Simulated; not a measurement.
## MgF2 (P4_2/mnm): V_F-Lu_Mg, q = 0

One charge state (0) of a complex in MgF2 (P4_2/mnm), run in a cell of 72 host atoms with 1 site emptied and Lu put on another atom's site.

Main program and level: unnamed code; plane-wave PAW DFT, PBEsol; relaxation and single points of a defect supercell.

**1. Starting point**

The cell holds 71 atoms: 23 Mg, 47 F and 1 Lu. Cell: a = 9.279 Å, b = 9.279 Å, c = 9.191 Å, α = 90.0°, β = 90.0°, γ = 90.0°. It derives from MgF2 (space group P4_2/mnm). Nearest the centre at fractional (0.326, 0.674, 0.500): Lu25 at 1.00 Å, F28 at 2.24 Å, F32 at 2.24 Å, F27 at 2.24 Å, F34 at 2.24 Å, Mg61 at 2.75 Å, Mg67 at 2.75 Å, F29 at 2.99 Å.

Known beforehand: the electronic dielectric constant, (2.03, 2.03, 2.06), and the static one, (5.73, 5.73, 4.84), from a response run on this crystal (DFPT, PBEsol) at that run's own cell.

The cell's shortest repeat is 9.2 Å.

The total moment is held at 2 μB.

**2. Relaxing the atoms, PBEsol**

Random displacements of about 0.05 Å break the site symmetry at the start, so that the relaxation can reach a distorted minimum if there is one. Forces are taken at one point at (¼, ¼, ¼). The moment is locked at 2 μB to get this spin state; other moments, where tried, are runs of their own.

q0_M2.relax/input.yaml reads:

```yaml
crystal:
  lattice:
    - [9.27873723, 0.0, 0.0]
    - [0.0, 9.27873723, 0.0]
    - [0.0, 0.0, 9.19092355]
  atoms:
    - { symbol: Mg, position: [0.25, 0.25, 0.16666667] }
    - { symbol: Mg, position: [0.0, 0.0, 0.0] }
    - { symbol: F, position: [0.34826869, 0.34826869, 0.0] }
    - { symbol: F, position: [0.40173131, 0.09826869, 0.16666667] }
    - { symbol: F, position: [0.15173131, 0.15173131, 0.0] }
    - { symbol: F, position: [0.09826869, 0.40173131, 0.16666667] }
    - { symbol: Mg, position: [0.25, 0.25, 0.5] }
    - { symbol: Mg, position: [0.0, 0.0, 0.33333333] }
    - { symbol: F, position: [0.34826869, 0.34826869, 0.33333333] }
    - { symbol: F, position: [0.40173131, 0.09826869, 0.5] }
    - { symbol: F, position: [0.15173131, 0.15173131, 0.33333333] }
    - { symbol: F, position: [0.09826869, 0.40173131, 0.5] }
    - { symbol: Mg, position: [0.25, 0.25, 0.83333333] }
    - { symbol: Mg, position: [0.0, 0.0, 0.66666667] }
    - { symbol: F, position: [0.34826869, 0.34826869, 0.66666667] }
    - { symbol: F, position: [0.40173131, 0.09826869, 0.83333333] }
    - { symbol: F, position: [0.15173131, 0.15173131, 0.66666667] }
    - { symbol: F, position: [0.09826869, 0.40173131, 0.83333333] }
    - { symbol: Mg, position: [0.25, 0.75, 0.16666667] }
    - { symbol: Mg, position: [0.0, 0.5, 0.0] }
    - { symbol: F, position: [0.34826869, 0.84826869, 0.0] }
    - { symbol: F, position: [0.40173131, 0.59826869, 0.16666667] }
    - { symbol: F, position: [0.15173131, 0.65173131, 0.0] }
    - { symbol: F, position: [0.09826869, 0.90173131, 0.16666667] }
    - { symbol: Lu, position: [0.25, 0.75, 0.5] }
    - { symbol: Mg, position: [0.0, 0.5, 0.33333333] }
    - { symbol: F, position: [0.34826869, 0.84826869, 0.33333333] }
    - { symbol: F, position: [0.15173131, 0.65173131, 0.33333333] }
    - { symbol: F, position: [0.09826869, 0.90173131, 0.5] }
    - { symbol: Mg, position: [0.25, 0.75, 0.83333333] }
    - { symbol: Mg, position: [0.0, 0.5, 0.66666667] }
    - { symbol: F, position: [0.34826869, 0.84826869, 0.66666667] }
    - { symbol: F, position: [0.40173131, 0.59826869, 0.83333333] }
    - { symbol: F, position: [0.15173131, 0.65173131, 0.66666667] }
    - { symbol: F, position: [0.09826869, 0.90173131, 0.83333333] }
    - { symbol: Mg, position: [0.75, 0.25, 0.16666667] }
    - { symbol: Mg, position: [0.5, 0.0, 0.0] }
    - { symbol: F, position: [0.84826869, 0.34826869, 0.0] }
    - { symbol: F, position: [0.90173131, 0.09826869, 0.16666667] }
    - { symbol: F, position: [0.65173131, 0.15173131, 0.0] }
    - { symbol: F, position: [0.59826869, 0.40173131, 0.16666667] }
    - { symbol: Mg, position: [0.75, 0.25, 0.5] }
    - { symbol: Mg, position: [0.5, 0.0, 0.33333333] }
    - { symbol: F, position: [0.84826869, 0.34826869, 0.33333333] }
    - { symbol: F, position: [0.90173131, 0.09826869, 0.5] }
    - { symbol: F, position: [0.65173131, 0.15173131, 0.33333333] }
    - { symbol: F, position: [0.59826869, 0.40173131, 0.5] }
    - { symbol: Mg, position: [0.75, 0.25, 0.83333333] }
    - { symbol: Mg, position: [0.5, 0.0, 0.66666667] }
    - { symbol: F, position: [0.84826869, 0.34826869, 0.66666667] }
    - { symbol: F, position: [0.90173131, 0.09826869, 0.83333333] }
    - { symbol: F, position: [0.65173131, 0.15173131, 0.66666667] }
    - { symbol: F, position: [0.59826869, 0.40173131, 0.83333333] }
    - { symbol: Mg, position: [0.75, 0.75, 0.16666667] }
    - { symbol: Mg, position: [0.5, 0.5, 0.0] }
    - { symbol: F, position: [0.84826869, 0.84826869, 0.0] }
    - { symbol: F, position: [0.90173131, 0.59826869, 0.16666667] }
    - { symbol: F, position: [0.65173131, 0.65173131, 0.0] }
    - { symbol: F, position: [0.59826869, 0.90173131, 0.16666667] }
    - { symbol: Mg, position: [0.75, 0.75, 0.5] }
    - { symbol: Mg, position: [0.5, 0.5, 0.33333333] }
    - { symbol: F, position: [0.84826869, 0.84826869, 0.33333333] }
    - { symbol: F, position: [0.90173131, 0.59826869, 0.5] }
    - { symbol: F, position: [0.65173131, 0.65173131, 0.33333333] }
    - { symbol: F, position: [0.59826869, 0.90173131, 0.5] }
    - { symbol: Mg, position: [0.75, 0.75, 0.83333333] }
    - { symbol: Mg, position: [0.5, 0.5, 0.66666667] }
    - { symbol: F, position: [0.84826869, 0.84826869, 0.66666667] }
    - { symbol: F, position: [0.90173131, 0.59826869, 0.83333333] }
    - { symbol: F, position: [0.65173131, 0.65173131, 0.66666667] }
    - { symbol: F, position: [0.59826869, 0.90173131, 0.83333333] }
  host:
    repeats: [2, 2, 3]
    atoms:
      - { symbol: Mg, position: [0.5, 0.5, 0.5] }
      - { symbol: Mg, position: [0.0, 0.0, 0.0] }
      - { symbol: F, position: [0.69653738, 0.69653738, 0.0] }
      - { symbol: F, position: [0.80346262, 0.19653738, 0.5] }
      - { symbol: F, position: [0.30346262, 0.30346262, 0.0] }
      - { symbol: F, position: [0.19653738, 0.80346262, 0.5] }
basis:
  ecutwfc: 420
  xc_grid: 2
hamiltonian:
  xc: pbesol
  pseudopotentials: { kind: paw, paw: { folder: soft_1 }, xc_functional: pbe }
kpoints:
  mp_grid: { grid: [1, 1, 1], shift: [0.25, 0.25, 0.25] }
magnetization:
  spin_polarized: true
  initial_magnetization: 2
  spin_locking: { lock_magnetization: hard }
scf:
  occupations: { method: fixed }
  max_iter: 80
output:
  forces: true
  charged_corrections:
    epsilon: [2.03, 2.03, 2.06]
    static_epsilon: [5.73, 5.73, 4.84]
    defect_position: [0.325866, 0.674134, 0.5]
relax:
  f_tol: 0.02
  max_steps: 80
  random_displacement: { amplitude: 0.05, seed: 589 }
checkpoint:
  write: "../q0_M2.relax.run"
  compress: false
  write_wavefunctions: true
  write_every: 100000
```

Started as:

```sh
> dft run input.yaml --threads 4 --pin off --max-ram 15073MiB --backend cpu --events-out ev --progress --plain --runs-dir out
```

Numbers of over 12 decimals in the logs are rounded to 6 here.

Output:

```text
[... repeated set-up lines and file paths are left out, and long positions are rounded to six places ...]
Engine: dft, aarch64-unknown-linux-gnu
Pseudopotentials: kind: paw
Pseudopotential: Mg, paw, valence charge 10, recommended cutoff 420 eV (normal), soft_1/Mg.paw
Pseudopotential: F, paw, valence charge 7, recommended cutoff 420 eV (normal), soft_1/F.paw
Pseudopotential: Lu, paw, valence charge 25, recommended cutoff 420 eV (normal), soft_1/Lu.paw
Functional definition: PBEsol
  exchange = pbesol_x
  correlation = pbesol_c
Crystal: 71 atoms, lattice volume = 791.292 Å³
Basis set: ecut = 420 eV, 15483 PW (Γ), exchange–correlation on 128×128×128 points (8 copies of the dense FFT grid, shifted against one another)
Bands: 364, of which v1, the nominal top of the filled ones, is band 292 counted from 1 (291 counted from 0)
Symmetry: 1 space group operations
k-points: 1
Non-local potential: Mg, projectors of the file, l = 0: 3, l = 1: 2, l = 2: 1
Non-local potential: F, projectors of the file, l = 0: 2, l = 1: 2, l = 2: 1
Non-local potential: Lu, projectors of the file, l = 0: 3, l = 1: 2, l = 2: 2, l = 3: 3
PAW form: soft (Blöchl's): semilocal exchange-correlation on the pseudo side does not see the compensation charge
PAW frozen core: Mg, regenerated for the run's functional, and the local potential with it (the file was generated under x = pbe(κ = 0.804, μ = 0.219515), c = pbe(β = 0.066725))
PAW frozen core: F, regenerated for the run's functional, and the local potential with it (the file was generated under x = pbe(κ = 0.804, μ = 0.219515), c = pbe(β = 0.066725))
PAW frozen core: Lu, regenerated for the run's functional, and the local potential with it (the file was generated under x = pbe(κ = 0.804, μ = 0.219515), c = pbe(β = 0.066725))
PAW one-centre angular grid: Mg, 110 points (default); XC on 64 Gauss nodes
PAW one-centre angular grid: F, 110 points (default); XC on 64 Gauss nodes
PAW one-centre angular grid: Lu, 590 points (default); XC on 64 Gauss nodes
Initial density: superposition of atomic densities (chi_scale 0.1, normalization cell, long waves kept (reshape's long-wave potential 0.80 eV rms))
Starting moments: Σ|m| = 2 μB on 71 of 71 sites
Initial wavefunctions: pseudopotential atomic-orbital guess
Functional: x = pbesol(κ = 0.804, μ = 0.123457), c = pbesol(β = 0.046)
SCF iter   1: F=—  HF=-96390.730641 eV  |F-HF|=—  |Δ(HF+E_count)|=         —  Δρ=1.01e-1 (↑9.36e-2 ↓1.01e-1)  dr2=6.08e2  dr2_m=6.56e-1  M=2.000 μB ∫|m|=2.092 μB  β_m=0.30  ethr=3.10e-3  ⟨swp⟩=3.0  Hψ=2278  notcnv=0  defer=138
preconditioner: auto → Resta (q_TF=auto, 2.594 Å⁻¹)  ε∞=3.1  [insulator: Δε(μ)=0.067 eV  Ē_g=17.865 eV  n_scr=250 (ndim 8)  ℏωp=26.1 eV  f_vac=0.004  ε∞_Penn≈3.1]
spin=Collinear: Resta preconditioning applied to the charge; magnetization (m = ρ↑ − ρ↓) channel mixes plain (no charge-response kernel on spin).
SCF iter   2: F=—  HF=-96334.342360 eV  |F-HF|=—  |Δ(HF+E_count)|=    5.64e1  Δρ=3.98e-2 (↑3.63e-2 ↓3.98e-2)  dr2=3.48e1  dr2_m=1.68e-1  M=2.000 μB ∫|m|=2.010 μB  β_m=0.30  ethr=3.10e-3  ⟨swp⟩=4.0  Hψ=1720  notcnv=0  defer=138
SCF iter   3: F=—  HF=-96326.119985 eV  |F-HF|=—  |Δ(HF+E_count)|=    8.22e0  Δρ=2.62e-2 (↑2.37e-2 ↓2.62e-2)  dr2=1.66e1  dr2_m=9.47e-2  M=2.000 μB ∫|m|=2.011 μB  β_m=0.46  ethr=3.10e-3  ⟨swp⟩=4.0  Hψ=1293  notcnv=0  defer=138
SCF iter   4: F=—  HF=-96322.964489 eV  |F-HF|=—  |Δ(HF+E_count)|=    3.16e0  Δρ=9.80e-3 (↑9.29e-3 ↓9.80e-3)  dr2=2.94e0  dr2_m=1.62e-2  M=2.000 μB ∫|m|=2.018 μB  β_m=0.48  ethr=2.85e-3  ⟨swp⟩=3.0  Hψ=1340  notcnv=0  defer=138
SCF iter   5: F=—  HF=-96322.343119 eV  |F-HF|=—  |Δ(HF+E_count)|=   6.21e-1  Δρ=3.31e-3 (↑3.30e-3 ↓3.31e-3)  dr2=4.49e-1  dr2_m=2.54e-3  M=2.000 μB ∫|m|=2.020 μB  β_m=0.53  ethr=5.03e-4  ⟨swp⟩=3.0  Hψ=1400  notcnv=0  defer=140
SCF iter   6: F=—  HF=-96322.264456 eV  |F-HF|=—  |Δ(HF+E_count)|=   7.87e-2  Δρ=2.19e-3 (↑2.19e-3 ↓2.19e-3)  dr2=9.73e-2  dr2_m=3.44e-4  M=2.000 μB ∫|m|=2.021 μB  β_m=0.66  ethr=7.69e-5  ⟨swp⟩=3.0  Hψ=1388  notcnv=0  defer=140
SCF iter   7: F=—  HF=-96322.263849 eV  |F-HF|=—  |Δ(HF+E_count)|=   6.06e-4  Δρ=4.31e-4 (↑4.31e-4 ↓4.26e-4)  dr2=4.07e-3  dr2_m=3.41e-5  M=2.000 μB ∫|m|=2.019 μB  β_m=0.70  ethr=1.67e-5  ⟨swp⟩=3.0  Hψ=1327  notcnv=0  defer=140
SCF iter   8: F=—  HF=-96322.268797 eV  |F-HF|=—  |Δ(HF+E_count)|=   4.95e-3  Δρ=2.09e-4 (↑2.07e-4 ↓2.09e-4)  dr2=1.17e-3  dr2_m=3.68e-6  M=2.000 μB ∫|m|=2.019 μB  β_m=0.85  ethr=6.97e-7  ⟨swp⟩=3.0  Hψ=1157  notcnv=0  defer=140
SCF iter   9: F=—  HF=-96322.270048 eV  |F-HF|=—  |Δ(HF+E_count)|=   1.25e-3  Δρ=1.88e-4 (↑1.88e-4 ↓1.85e-4)  dr2=7.09e-4  dr2_m=5.59e-7  M=2.000 μB ∫|m|=2.019 μB  β_m=0.79  ethr=2.00e-7  ⟨swp⟩=2.0  Hψ=1137  notcnv=0  defer=140
SCF iter  10: F=—  HF=-96322.269907 eV  |F-HF|=—  |Δ(HF+E_count)|=   1.41e-4  Δρ=3.55e-5 (↑3.55e-5 ↓3.19e-5)  dr2=2.10e-5  dr2_m=1.20e-6  M=2.000 μB ∫|m|=2.019 μB  β_m=0.78  ethr=1.21e-7  ⟨swp⟩=2.0  Hψ=1134  notcnv=0  defer=140
SCF iter  11: F=—  HF=-96322.269921 eV  |F-HF|=—  |Δ(HF+E_count)|=   1.49e-5  Δρ=1.15e-5 (↑1.15e-5 ↓9.90e-6)  dr2=2.90e-6  dr2_m=1.44e-7  M=2.000 μB ∫|m|=2.019 μB  β_m=0.89  ethr=1.71e-9  ⟨swp⟩=4.0  Hψ=2102  notcnv=0
SCF iter  12: F=-96322.269924 eV  HF=-96322.269924 eV  |F-HF|=7.98e-7  |Δ(HF+E_count)|=   2.84e-6  Δρ=1.01e-5 (↑9.90e-6 ↓1.01e-5)  dr2=1.77e-6  dr2_m=5.68e-9  M=2.000 μB ∫|m|=2.019 μB  ethr=4.96e-10  ⟨swp⟩=4.0  Hψ=2061  notcnv=0
SCF 1 converged in 12 iterations: F = -96322.269924 eV  dr2 = 1.77e-6
  greatest PAW one-centre occupation: 1.000 electrons in one spin orbital (limit 2), on the Lu atom at site 24 (counted from 0), in its partial waves of l = 1
relax step   1: F+E_penalty+E_count = -96322.26992353 eV  Δ(F+E_penalty+E_count) = +0.000e0 eV  max|allowed force component| = 2.620e0 eV/Å  Δτ_max = 0.0000 Å  (12 SCF iters, dr2 threshold 1.00e-5 eV, accepted)
[... the SCF cycles and remarks between the steps are left out from here to the last step ...]
relax step   2: F+E_penalty+E_count = -96323.73722324 eV  Δ(F+E_penalty+E_count) = -1.467e0 eV  max|allowed force component| = 1.261e0 eV/Å  Δτ_max = 0.1203 Å  (8 SCF iters, dr2 threshold 1.00e-4 eV, accepted)
relax step   3: F+E_penalty+E_count = -96324.40348301 eV  Δ(F+E_penalty+E_count) = -6.663e-1 eV  max|allowed force component| = 5.781e-1 eV/Å  Δτ_max = 0.2000 Å  (8 SCF iters, dr2 threshold 9.93e-5 eV, accepted)
relax step   4: F+E_penalty+E_count = -96324.24377724 eV  Δ(F+E_penalty+E_count) = +1.597e-1 eV  max|allowed force component| = 1.192e0 eV/Å  Δτ_max = 0.2000 Å  (8 SCF iters, dr2 threshold 7.03e-5 eV, rejected (line search))
relax step   5: F+E_penalty+E_count = -96324.57683895 eV  Δ(F+E_penalty+E_count) = -1.734e-1 eV  max|allowed force component| = 3.556e-1 eV/Å  Δτ_max = 0.0627 Å  (11 SCF iters, accepted)
relax step   6: F+E_penalty+E_count = -96324.58805002 eV  Δ(F+E_penalty+E_count) = -1.121e-2 eV  max|allowed force component| = 2.455e-1 eV/Å  Δτ_max = 0.0902 Å  (8 SCF iters, dr2 threshold 2.66e-5 eV, accepted)
relax step   7: F+E_penalty+E_count = -96324.60256894 eV  Δ(F+E_penalty+E_count) = -1.452e-2 eV  max|allowed force component| = 3.194e-2 eV/Å  Δτ_max = 0.0346 Å  (8 SCF iters, dr2 threshold 2.28e-5 eV, accepted)
relax step   8: F+E_penalty+E_count = -96324.60315668 eV  Δ(F+E_penalty+E_count) = -5.877e-4 eV  max|allowed force component| = 2.167e-2 eV/Å  Δτ_max = 0.0134 Å  (8 SCF iters, accepted)
SCF iter   1: F=—  HF=-96324.601768 eV  |F-HF|=—  |Δ(HF+E_count)|=         —  Δρ=2.16e-4 (↑2.16e-4 ↓2.07e-4)  dr2=9.39e-4  dr2_m=6.80e-6  M=2.000 μB ∫|m|=2.019 μB  β_m=0.30  ethr=2.11e-6  ⟨swp⟩=5.0  Hψ=1363  notcnv=0  defer=140
SCF iter   2: F=—  HF=-96324.601587 eV  |F-HF|=—  |Δ(HF+E_count)|=   1.81e-4  Δρ=1.29e-4 (↑1.29e-4 ↓1.22e-4)  dr2=3.15e-4  dr2_m=3.56e-6  M=2.000 μB ∫|m|=2.019 μB  β_m=0.47  ethr=1.61e-7  ⟨swp⟩=2.0  Hψ=1180  notcnv=0  defer=140
SCF iter   3: F=—  HF=-96324.601512 eV  |F-HF|=—  |Δ(HF+E_count)|=   7.53e-5  Δρ=4.09e-5 (↑4.09e-5 ↓3.81e-5)  dr2=2.00e-5  dr2_m=4.74e-7  M=2.000 μB ∫|m|=2.019 μB  β_m=0.74  ethr=5.39e-8  ⟨swp⟩=2.0  Hψ=1140  notcnv=0  defer=140
SCF iter   4: F=—  HF=-96324.603387 eV  |F-HF|=—  |Δ(HF+E_count)|=   1.88e-3  Δρ=1.49e-5 (↑1.49e-5 ↓1.44e-5)  dr2=3.88e-6  dr2_m=6.99e-9  M=2.000 μB ∫|m|=2.019 μB  β_m=0.58  ethr=3.43e-9  ⟨swp⟩=2.0  Hψ=1138  notcnv=0  defer=134
SCF iter   5: F=—  HF=-96324.603385 eV  |F-HF|=—  |Δ(HF+E_count)|=   2.40e-6  Δρ=3.14e-6 (↑3.10e-6 ↓3.14e-6)  dr2=3.06e-7  dr2_m=2.45e-9  M=2.000 μB ∫|m|=2.019 μB  β_m=0.56  ethr=6.64e-10  ⟨swp⟩=3.0  Hψ=1531  notcnv=0  defer=136
SCF iter   6: F=—  HF=-96324.603385 eV  |F-HF|=—  |Δ(HF+E_count)|=   2.72e-8  Δρ=1.84e-6 (↑1.67e-6 ↓1.84e-6)  dr2=1.05e-7  dr2_m=2.20e-9  M=2.000 μB ∫|m|=2.019 μB  β_m=0.63  ethr=1.71e-11  ⟨swp⟩=4.0  Hψ=2300  notcnv=0
iter 7 did not close the SCF: its close was put off for a magnetic moment that had not settled (scf_convergence_deferred on its scf_iter line)
SCF iter   7: F=-96324.603385 eV  HF=-96324.603385 eV  |F-HF|=4.71e-9  |Δ(HF+E_count)|=   3.62e-8  Δρ=1.02e-6 (↑1.02e-6 ↓8.62e-7)  dr2=1.70e-8  dr2_m=1.31e-9  M=2.000 μB ∫|m|=2.019 μB  β_m=0.71  ethr=1.71e-11  ⟨swp⟩=4.0  Hψ=2256  notcnv=0
SCF iter   8: F=-96324.603385 eV  HF=-96324.603385 eV  |F-HF|=8.59e-10  |Δ(HF+E_count)|=   9.90e-9  Δρ=4.36e-7 (↑4.36e-7 ↓1.94e-7)  dr2=2.19e-9  dr2_m=3.16e-10  M=2.000 μB ∫|m|=2.019 μB  ethr=2.91e-12  ⟨swp⟩=1.5  Hψ=1873  notcnv=0
SCF 9 converged in 8 iterations: F = -96324.603385 eV  dr2 = 2.19e-9
relax step   9: F+E_penalty+E_count = -96324.60338505 eV  Δ(F+E_penalty+E_count) = -2.284e-4 eV  max|allowed force component| = 4.278e-3 eV/Å  Δτ_max = 0.0046 Å  (8 SCF iters, accepted)
NSCF: frozen V_eff on 1 k-points
the band table was solved once a step of the walk had ended and its energy, with any forces and stress, was formed, with the checks that follow a solve (2904 applications of the Hamiltonian). They found nothing against the state; [...]
SCF converged after 8 iterations
Stability checked in part: among states of this total moment the steps that led to this state did not find it unstable. No probe was made; neither looks for a lower state of another moment (fixed_total_moment; see scf.lower_state_search)
Magnetization: 2.0000 μB (293.0000 up, 291.0000 down)
Absolute magnetization: 2.0240 μB (∫|ρ↑−ρ↓|, with the PAW one-centre terms)
Spin contamination: 0.0021 ħ² per cell (⟨S²⟩ above its minimum at these occupations)
Per-site moments (μB) at R_I (Å): [(0.000643558, 0.819989), (0.000134433, 0.818587), (0.000871115, 0.822846), [... 68 left out ...]
Free energy (F): -96324.603385 eV
Harris-Foulkes:  -96324.603385 eV  (|F-HF|=8.59e-10)
Internal energy: -96324.603385 eV  (E = F + TS)
E sigma→0 (E₀):  -96324.603385 eV
Fermi energy:    9.167734 (↑ 9.493674, ↓ 2.993625) eV
--- Per-component energies (eV) ---
  E_band       = -9521.032694
  E_kinetic    = 11403.766744
  E_local      = -71632.505178  (includes V_loc(G=0)·N_el)
  E_nonlocal   = 9293.571917
  E_hartree    = 25610.479296
  E_xc         = -4412.936322
  E_vxc        = -5685.738084  (∫ρ·V_xc dr)
  E_paw        = -23287.294938  (= ΣΔE_a)
  E_vpaw       = -4121.115797  (= ΣTr[D̂ρ^β])
  E_aug_tail   = 0.029254  (compensation charges beyond the density's cutoff)
  E_ewald      = -43304.254680
  E_core_change = 4.540523  (= ΣΔE_core)
  E_smearing   = -0.000000  (= −TS)
  E_closure    = -0.000000  (closes the sum)
  Σ components = -96324.603385   (vs F -96324.603385, Δ=0.00e0)
--- Forces (eV/Å), atoms counted from 1 ---
  atom   1  Mg    -0.00004700    -0.00094076    -0.00113212
  atom   2  Mg    -0.00068349     0.00030232     0.00035246
  [... 16 atoms left out ...]
  atom  19  Mg     0.00184465    -0.00130746    -0.00028644
  [... 5 atoms left out ...]
  atom  25  Lu    -0.00064702     0.00113766     0.00427848
  [... 1 atom left out ...]
  atom  27  F     -0.00066877     0.00094399    -0.00244033
  atom  28  F     -0.00099357     0.00025044     0.00139156
  atom  29  F      0.00037875    -0.00104687    -0.00011162
  [... 2 atoms left out ...]
  atom  32  F     -0.00047077     0.00032820    -0.00092282
  atom  33  F     -0.00004648    -0.00038627    -0.00028729
  atom  34  F     -0.00084829    -0.00112371     0.00023631
  [... 26 atoms left out ...]
  atom  61  Mg     0.00005520    -0.00019627     0.00040144
  [... 5 atoms left out ...]
  atom  67  Mg    -0.00066549     0.00039073    -0.00007306
  [... 4 atoms left out ...]
  max |Σ_I F_I| component: 5.51e-5 eV/Å
--- Band table (eV) ---
  k-point 0 ↑: bands = ["-68.0160", "-68.0155", "-68.0048", "-68.0045", [... 356 left out ...] "17.9709", "17.9833", "18.0316", "18.0641"]
  k-point 0 ↓: bands = ["-68.0159", "-68.0154", "-68.0046", "-68.0043", [... 356 left out ...] "17.9904", "18.0152", "18.0505", "18.1049"]
--- Relaxed structure (9 steps of the walk, 8 accepted, 0 SCFs on fresh bases) ---
  F+E_penalty+E_count = -96324.60338505 eV   max|allowed force component| = 4.278e-3 eV/Å
  atoms:
    - { symbol: Mg, position: [0.249352, 0.249505, 0.166443] }
    - { symbol: Mg, position: [-0.000149, 0.000430, 0.000506] }
    [... 16 atoms left out ...]
    - { symbol: Mg, position: [0.250277, 0.749852, 0.160895] }
    [... 5 atoms left out ...]
    - { symbol: Lu, position: [0.277372, 0.722741, 0.500472] }
    [... 1 atom left out ...]
    - { symbol: F, position: [0.348642, 0.858156, 0.321987] }
    - { symbol: F, position: [0.140489, 0.653057, 0.321243] }
    - { symbol: F, position: [0.101301, 0.899004, 0.500496] }
    [... 2 atoms left out ...]
    - { symbol: F, position: [0.347247, 0.859650, 0.679654] }
    - { symbol: F, position: [0.401134, 0.598614, 0.845336] }
    - { symbol: F, position: [0.141961, 0.651727, 0.679104] }
    [... 26 atoms left out ...]
    - { symbol: Mg, position: [0.497288, 0.501750, 0.328917] }
    [... 5 atoms left out ...]
    - { symbol: Mg, position: [0.498524, 0.502970, 0.672104] }
    [... 4 atoms left out ...]
```

Wall time 4.9 min (4 threads of Arm Neoverse V2, shared host); peak memory 3.2 GiB.

The steps of the relaxation:

| step | energy less that of the first step (eV) | largest force component (eV/Å) |
| --- | --- | --- |
| 1 | 0.0000 | 2.6203 |
| 2 | -1.4673 | 1.2607 |
| 3 | -2.1336 | 0.5781 |
| 4 | -1.9739 | 1.1916 |
| 5 | -2.3069 | 0.3556 |
| 6 | -2.3181 | 0.2455 |
| 7 | -2.3326 | 0.0319 |
| 8 | -2.3332 | 0.0217 |
| 9 | -2.3335 | 0.0043 |

Relaxation step 4 was tried and not accepted.

The atoms that moved most (Å, from the sites as typed, ahead of the random displacement, the mean shift of all atoms taken out):

| atom | dx | dy | dz | length |
| --- | --- | --- | --- | --- |
| Lu25 | 0.252 | -0.253 | 0.000 | 0.357 |
| F28 | -0.107 | 0.012 | -0.116 | 0.158 |
| F32 | -0.012 | 0.106 | 0.115 | 0.156 |
| F34 | -0.093 | 0.000 | 0.110 | 0.144 |
| F27 | 0.001 | 0.092 | -0.109 | 0.142 |
| F33 | -0.008 | 0.003 | 0.106 | 0.106 |
| F22 | -0.003 | 0.008 | -0.105 | 0.106 |
| F12 | 0.046 | 0.075 | 0.000 | 0.088 |

The largest force component ends at 0.0043 eV/Å, within the tolerance of 0.02 eV/Å. The energy fell by 2.33 eV, counted from the randomly displaced start.

Neighbours of the ideal centre at the end:

| atom | distance (Å) |
| --- | --- |
| Lu25 | 0.637 |
| F27 | 2.374 |
| F34 | 2.380 |
| F28 | 2.387 |
| F32 | 2.394 |
| Mg61 | 2.750 |
| Mg67 | 2.755 |
| F29 | 2.949 |

(Continued in part 2 of 2.)

[Logs are printed without paths, hosts, clocks, repeated set-up lines and the standing remarks that a program may print on its own settings, such as how far it seeks lower states.]

[Hosts, paths, dates, database ids (printed as entryN), source tags and the programs' standing remarks are cut or masked in the printed files.]

[A defect's name tells the site on which it was built; relaxed atoms can leave that site.]

[For some hosts the program warned that the k-mesh of the response run may be too coarse for force constants and the static dielectric constant; such warnings are not shown here.]
